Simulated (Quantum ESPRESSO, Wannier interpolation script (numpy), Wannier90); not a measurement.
# Cs: Hall response at cheaper and tighter settings, part 2 of 2

Cheaper and tighter settings are run for Cs. Which results move, and what do they cost?

Quantum ESPRESSO and Wannier90; PBE, plane waves, spinors with spin–orbit coupling; Wannier interpolation.

So far. Step 7 (SCF on spinors, Quantum ESPRESSO): The run, held to time reversal, converged; its Fermi energy lies at 2.43 eV on this program's zero. Step 7 (SCF on spinors, Quantum ESPRESSO): Against the run before, the free energy moves by -49 meV an atom.

**10. The state with spin–orbit coupling, Quantum ESPRESSO**

Level of this step: PBE plane-wave DFT on spinors with spin-orbit coupling, PseudoDojo norm-conserving fully relativistic potentials (Quantum ESPRESSO).

The chain is run anew with the cutoff, the self-consistent mesh, the Wannier mesh and the top of the frozen window raised together, so their effects aren't told apart.

The input, scf.in:

```
&control
  calculation = 'scf', prefix = 'w', outdir = './tmp', pseudo_dir = './pseudo'
/
&system
  ibrav = 0, nat = 1, ntyp = 1
  ecutwfc = 50
  occupations = 'smearing', smearing = 'fd', degauss = 0.003675
  nbnd = 19
  noncolin = .true., lspinorb = .true.
/
&electrons
  conv_thr = 1e-09, mixing_beta = 0.4, mixing_mode = 'plain', electron_maxstep = 100
/
CELL_PARAMETERS angstrom
 -3.03350000 3.03350000 3.03350000
 3.03350000 -3.03350000 3.03350000
 3.03350000 3.03350000 -3.03350000
ATOMIC_SPECIES
 Cs 1.0 Cs.upf
ATOMIC_POSITIONS crystal
 Cs 0.00000000 0.00000000 0.00000000
K_POINTS automatic
 6 6 6 0 0 0
```

Started as:

```sh
$ OMP_NUM_THREADS=1 mpirun -n 4 pw.x -nk 4 -in scf.in > scf.out
```

Log:

```text
[excerpt: banner, timings and solver notes left out]
[banner, memory and clock lines left out]
     bravais-lattice index     =            0
     lattice parameter (alat)  =       9.9290  a.u.
     unit-cell volume          =     753.5093 (a.u.)^3
     number of atoms/cell      =            1
     number of atomic types    =            1
     number of electrons       =         9.00
     number of Kohn-Sham states=           19
[...]
The total energy is F=E-TS. E is the sum of the following terms:
     one-electron contribution =     -17.24406438 Ry
     hartree contribution      =       9.86764048 Ry
     xc contribution           =     -13.69456612 Ry
     ewald contribution        =     -25.71118386 Ry
     convergence has been achieved in   7 iterations
     XML data file, charge density, pseudopotentials, collected wavefunctions
                                        0.00s GPU  (     196 calls)
                                        0.00s GPU  (     196 calls)
[key lines of the parts left out:]
!    total energy              =     -46.78352562 Ry
the Fermi energy is     2.3821 ev
```

The job ended after 13 s (4 MPI ranks of Arm Neoverse V2, shared host; 52 s of CPU time).

Read from the output:

```
Fermi energy : 2.382 eV
```

The run, held to time reversal, converged; its Fermi energy lies at 2.38 eV on this program's zero.

Against the run before, the free energy moves by 16 meV an atom.

**11. Wannier90**

Wannier90 is run for this member, with no localisation steps.

The input, w.win:

```
num_wann = 8
num_bands = 18
exclude_bands = 1-8
dis_win_max = 6.94
dis_froz_max = 4.48
dis_num_iter = 40
dis_conv_tol = 1e-7
dis_mix_ratio = 0.8
num_iter = 0
conv_tol = 1e-6
conv_window = 4
num_print_cycles = 50
guiding_centres = true
spinors = true
spn_formatted = true
write_u_matrices = true
begin projections
f=0.000000,0.000000,0.000000:s;p
end projections
begin unit_cell_cart
ang
 -3.03350000 3.03350000 3.03350000
 3.03350000 -3.03350000 3.03350000
 3.03350000 3.03350000 -3.03350000
end unit_cell_cart
begin atoms_frac
Cs 0.00000000 0.00000000 0.00000000
end atoms_frac
mp_grid = 4 4 4
begin kpoints
 0.0000000000 0.0000000000 0.0000000000
 0.0000000000 0.0000000000 0.2500000000
 0.0000000000 0.0000000000 0.5000000000
 ... (the rest of the uniform mesh)
end kpoints
```

Started as:

```sh
$ OMP_NUM_THREADS=1 mpirun -n 4 wannier90.x w > wannier90.out
```

Log:

```text
[excerpt: banners, tables of k-points and intermediate centres left out]
                                    SYSTEM
                                    ------
                              Lattice Vectors (Ang)
                    a_1    -3.033500   3.033500   3.033500
                    a_2     3.033500  -3.033500   3.033500
                    a_3     3.033500   3.033500  -3.033500
                   Unit Cell Volume:     111.65855  (Ang^3)
                        Reciprocal-Space Vectors (Ang^-1)
                    b_1     0.000000   1.035633   1.035633
[...]
 All done: wannier90 exiting
```

Wannier90's subspace iteration was stopped at its cap, which is common practice; the check of the interpolation is the first test of the model.

Numbers from this step:

* gauge-invariant spread: 42.85 Å²
* diagonal spread: 84.71 Å²
* off-diagonal spread: 78.26 Å²
* total spread: 205.8 Å²

Interpolated by postw90 (geninterp) along a path through the zone, the model misses the run's bands near the Fermi energy by 225 meV r.m.s. (742 meV at most).

**12. Sums over the zone**

The same sums are made on Wannier90's model.

The input, berry.in:

```
seed = w
model = wannier90
reduce_mesh = true
fermi_energy = 2.38211
temperature = 300
threads = 4
electrons = 1
meshes = 24 24 24  48 48 48  72 72 72
outer_window = 0.47 6.94
frozen_window = 0.47 4.48
broadening = 0.1
```

Started as:

```sh
$ python berry.py berry.in
```

Log:

```text
Wannier interpolation of Berry-phase quantities

 bands 18, functions 8, k-points 64 (4 4 4), neighbours 12
 states in the outer window: 10 to 14; frozen: 2 to 6
 subspace: Omega_I = 42.8518 A^2 [...]; least singular value of the projections 2.21e-10; [...]; share on the trial orbitals 0.7580
 total spread 205.7979 A^2
   n      centre (A)                     spread (A^2)
   1    0.0000    0.0000   -0.0002    14.4675
   2    0.0000    0.0000    0.0000    12.4730
   3    0.1497    0.5065    0.2733    32.2164
   4    0.0748   -0.0100    0.3200    28.9226
   5    0.0918    0.2085   -0.1128    33.1105
   6   -0.2044    0.2069    0.0503    26.2859
[...]
sums are averaged over 96 operations of the point group (48 with time reversal)
 Fermi level of the model for 1 electrons at 300 K: 2.2683 eV (-114 meV from the typed one)
 model ready after 0 s

 anomalous Hall conductivity at the Fermi level (S/cm)
   mesh            T = 0: yz          zx          xy    |  T: yz          zx          xy       seconds   points summed
   24   24   24          0.0         0.0         0.0  |         0.0         0.0         0.0       0.5     13824
   48   48   48          0.0         0.0         0.0  |         0.0         0.0         0.0       0.3      4608
   72   72   72          0.0         0.0         0.0  |         0.0         0.0         0.0       0.5     12480
 mesh 24 24 24: spin Hall z:xy x:yz y:zx       3.2       3.2       3.2; orbital      23.9      23.9      23.9; Nernst   0.000   0.000   0.000
 mesh 48 48 48: spin Hall z:xy x:yz y:zx      13.0      13.0      13.0; orbital      23.9      23.9      23.9; Nernst   0.000   0.000   0.000
 mesh 72 72 72: spin Hall z:xy x:yz y:zx      10.9      10.9      10.9; orbital      23.5      23.5      23.5; Nernst   0.000   0.000   0.000
 largest part removed by the averaging on the shifted mesh 24 24 24 (noise of model and mesh): ahc 45, shc 212, ohc 34

 at the Fermi level, T = 300 K: states below 1.000, density of states 1.207 /eV a cell
[...]
plasma energies xx yy zz (eV):    3.846    3.846    3.846
[...]
spin Hall conductivity ((hbar/e) S/cm); rows current, columns field
   x         0.0        0.0        0.0
             0.0        0.0       10.9
             0.0      -10.9        0.0
   y         0.0        0.0      -10.9
             0.0        0.0        0.0
            10.9        0.0        0.0
   z         0.0       10.9        0.0
           -10.9        0.0        0.0
             0.0        0.0        0.0
 orbital (atom-centred) Hall conductivity ((hbar/e) S/cm); rows current, columns field
   x         0.0        0.0        0.0
             0.0        0.0       23.5
             0.0      -23.5        0.0
   y         0.0        0.0      -23.5
             0.0        0.0        0.0
            23.5        0.0        0.0
   z         0.0       23.5        0.0
           -23.5        0.0        0.0
             0.0        0.0        0.0
[...]
done after 2 s
```

The job ended after 1.9 s (4 threads; peak memory 0.09 GiB; 4.7 s of CPU time).

The model misses the run's bands near the Fermi energy by more than 50 meV r.m.s. or 400 meV, so its sums are not taken as properties.

Read from the output:

```yaml
least_singular_value_of_the_projections: 2.21e-10
miss_along_the_path_near_the_fermi_energy_r_m_s: 0.2253 eV
miss_along_the_path_near_the_fermi_energy_largest: 0.7419 eV
```

**13. Outcome**

| Quantity | Value |
| --- | --- |
| comparison | none obtained |

In words: Fewer than two runs gave values that stand (517 eV, SCF 4×4×4, Wannier 3×3×3: the model missed its limits, 585 eV, SCF 5×5×5, Wannier 3×3×3: the model missed its limits and 680.3 eV, SCF 6×6×6, Wannier 4×4×4: the model missed its limits), so the series gives no comparison.

[Logs and program files are shortened in this print: banners, set-up blocks, solver, clock and traceback lines can be left out without a mark of their own.]

[Logs are printed without paths, hosts, clocks, repeated set-up lines and the standing remarks that a program may print on its own settings, such as how far it seeks lower states.]

[Hosts, paths, dates, database ids (printed as entryN), source tags and the programs' standing remarks are cut or masked in the printed files.]

[Where a cell is said to come from a database of computed structures, the database is the Materials Project.]

[Lattice constants of own cells that a recipe calls measured were typed without a cited source.]

[This study's Quantum ESPRESSO runs used version 7.5.]
